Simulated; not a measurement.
Consider EuMn2As2, space group P-3m1.

```yaml
crystal:
  lattice:
    - [4.28700, 0.00000, 0.00000]
    - [-2.14350, 3.71265, 0.00000]
    - [0.00000, 0.00000, 14.45000]
  atoms:
    - { symbol: Eu, position: [0.00000, 0.00000, 0.00000] }
    - { symbol: Eu, position: [0.00000, 0.00000, 0.50000] }
    - { symbol: Mn, position: [0.33333, 0.66667, 0.31000] }
    - { symbol: Mn, position: [0.33333, 0.66667, 0.81000] }
    - { symbol: Mn, position: [0.66667, 0.33333, 0.19000] }
    - { symbol: Mn, position: [0.66667, 0.33333, 0.69000] }
    - { symbol: As, position: [0.33333, 0.66667, 0.13000] }
    - { symbol: As, position: [0.33333, 0.66667, 0.63000] }
    - { symbol: As, position: [0.66667, 0.33333, 0.37000] }
    - { symbol: As, position: [0.66667, 0.33333, 0.87000] }
```

Method: PBE with U = 6 eV on Eu f; plane-wave spin-polarised DFT, collinear, default PAW files, self-consistent single point. Run with cutoff 420 eV, 10×10×3 k-mesh, Fermi-Dirac occupations, smearing width 0.1 eV, search for lower states off, initial order antiferro q=(0,0,1/2) +-+--+, supercell matrix ([1, 0, 0], [0, 1, 0], [0, 0, 2]), start orbitals atoms, starting moments 7 -7 3.5 -3.5 -3.5 3.5 0 0 0 0 μB. Functional: PBE with U = 6 eV on Eu f. The cell is a database entry; whether it is the phase that this substance takes at low temperature was not checked, so the results belong to this structure alone. The program's own search for lower states was off in the run that this rests on. The 4f shell is half filled, so it carries no orbital moment to first order.

Predict the site moment.

By Hund's rule a half-filled 4f shell holds seven parallel spins, so Eu carries about 7 μB. Opposed moments of equal size cancel, so the cell has no net moment. Symmetry leaves 3 kinds of site among the 10 atoms, and equivalent atoms carry values of equal size. Of the site moment by atom, the largest in size is 6.87 μB, on Eu1.

Site moment by atom:

```csv
atom,site moment (μB)
Eu1,6.87
Eu2,-6.87
Mn3,3.84
Mn4,-3.84
Mn5,-3.84
Mn6,3.84
As7,-0.01
As8,0.01
As9,0.01
As10,-0.01
```

The run (SCF, PBE+U, spin-polarised, EuMn2As2, 10 atoms, k-mesh 10×10×3, cutoff 420 eV) took 24 s on 4 threads of Arm Neoverse V2, shared host.

[Logs and program files are shortened in this print: banners, set-up blocks, solver, clock and traceback lines can be left out without a mark of their own.]

[Logs are printed without paths, hosts, clocks, repeated set-up lines and the standing remarks that a program may print on its own settings, such as how far it seeks lower states.]

[Hosts, paths, dates, database ids (printed as entryN), source tags and the programs' standing remarks are cut or masked in the printed files.]

[Where a cell is said to come from a database of computed structures, the database is the Materials Project.]
